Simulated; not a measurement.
## Ga2FeSe4: which magnetic order is lowest: cost of one run

PBEsol with U = 3.6 eV on Fe d; plane-wave spin-polarised DFT, collinear, default PAW files, self-consistent single point. The cell holds 14 atoms.

The same order again, its shells started from the orbital state of the lowest run.

File input.yaml:

```yaml
crystal:
  lattice:
    - [11.033064, 0.0, 0.0]
    - [5.516532, 5.516532, 0.0]
    - [0.0, 0.0, 5.744866]
  atoms:
    - { symbol: Ga, position: [0.75, 0.5, 0.5] }
    - { symbol: Ga, position: [0.25, 0.5, 0.5] }
    - { symbol: Ga, position: [0.25, 0.0, 0.5] }
[... 5 atom lines left out ...]
    - { symbol: Se, position: [0.0, 0.258785, 0.237433] }
    - { symbol: Se, position: [0.5, 0.258785, 0.237433] }
    - { symbol: Se, position: [0.758785, 0.741215, 0.762567] }
    - { symbol: Se, position: [0.258785, 0.741215, 0.762567] }
    - { symbol: Se, position: [0.241215, 0.258785, 0.762567] }
    - { symbol: Se, position: [0.741215, 0.258785, 0.762567] }
magnetization:
  spin_polarized: true
kpoints:
  mp_grid: { grid: [3, 6, 6] }
hamiltonian:
  xc: pbesol
  hubbard:
    occupation_matrices:
      a2_more:
        matrix:
          - [0.9965, 0.0, 0.0, 0.0, 0.0]
          - [0.0, 0.9917, 0.0, 0.0, 0.0]
          - [0.0, 0.0, 0.9917, 0.0, 0.0]
          - [0.0, 0.0, 0.0, 0.9868, 0.0]
          - [0.0, 0.0, 0.0, 0.0, 0.9883]
      a2_less:
        matrix:
          - [0.0712, 0.0, 0.0, -0.0065, 0.0]
          - [0.0, 0.1732, 0.0, 0.0, 0.0]
          - [0.0, 0.0, 0.1766, 0.0, 0.0]
          - [-0.0065, 0.0, 0.0, 0.9592, 0.0]
          - [0.0, 0.0, 0.0, 0.0, 0.106]
    sites:
      - { site: 4, l: d, u_eff: 3.6, starting_ns: [{ spin: up, occupation_matrix: a2_more }, { spin: down, occupation_matrix: a2_less }] }
      - { site: 5, l: d, u_eff: 3.6, starting_ns: [{ spin: up, occupation_matrix: a2_less }, { spin: down, occupation_matrix: a2_more }] }
    projectors: ortho-atomic
scf:
  occupations: { method: fermi_dirac, width: 0.02 }
  lower_state_search: "off"
checkpoint:
  write: ground.run
  compress: false
  write_wavefunctions: false
  write_every: 100000
```

The run is started by

```sh
$ dft run input.yaml --threads 4 --pin off --max-ram 8192MiB --backend cpu --events-out ev --progress --plain --runs-dir out
```

The cutoff in use is 420 eV. For reference, a run of the same kind (14 atoms, 20 k-points, 132 bands, 6,795 plane waves and two spins; 14 SCF cycles) took 43 s and 2.1 GiB on the same hardware.

Q: Estimate wall time and peak memory on 4 threads of Arm Neoverse V1, shared host.

A cutoff of 420 eV is a sphere of radius 10.5 Å⁻¹, so a cell of 350 Å³ holds about V·G³/6π² = 6,833 plane waves. Symmetry cuts the 3×6×6 mesh from 108 to 32 points. The run has 32 k-points, 132 bands, 6,795 plane waves and two spins. Taking the work of a cycle as k-points × spins × bands × plane waves, that is 1.6 times the reference, or 69 s at the reference's 14 cycles. The run needed 18 SCF cycles, which makes it about 88 s. One copy of the wavefunctions takes 0.86 GiB at 16 bytes a coefficient, against 0.53 GiB in the reference; grids, projectors and work arrays come on top. Measured: about 2.9 min, with a peak of 2.9 GiB. The run took longer than this simple count says.

[Logs and program files are shortened in this print: banners, set-up blocks, solver, clock and traceback lines can be left out without a mark of their own.]

[Logs are printed without paths, hosts, clocks, repeated set-up lines and the standing remarks that a program may print on its own settings, such as how far it seeks lower states.]

[Hosts, paths, dates, database ids (printed as entryN), source tags and the programs' standing remarks are cut or masked in the printed files.]

[Where a cell is said to come from a database of computed structures, the database is the Materials Project.]
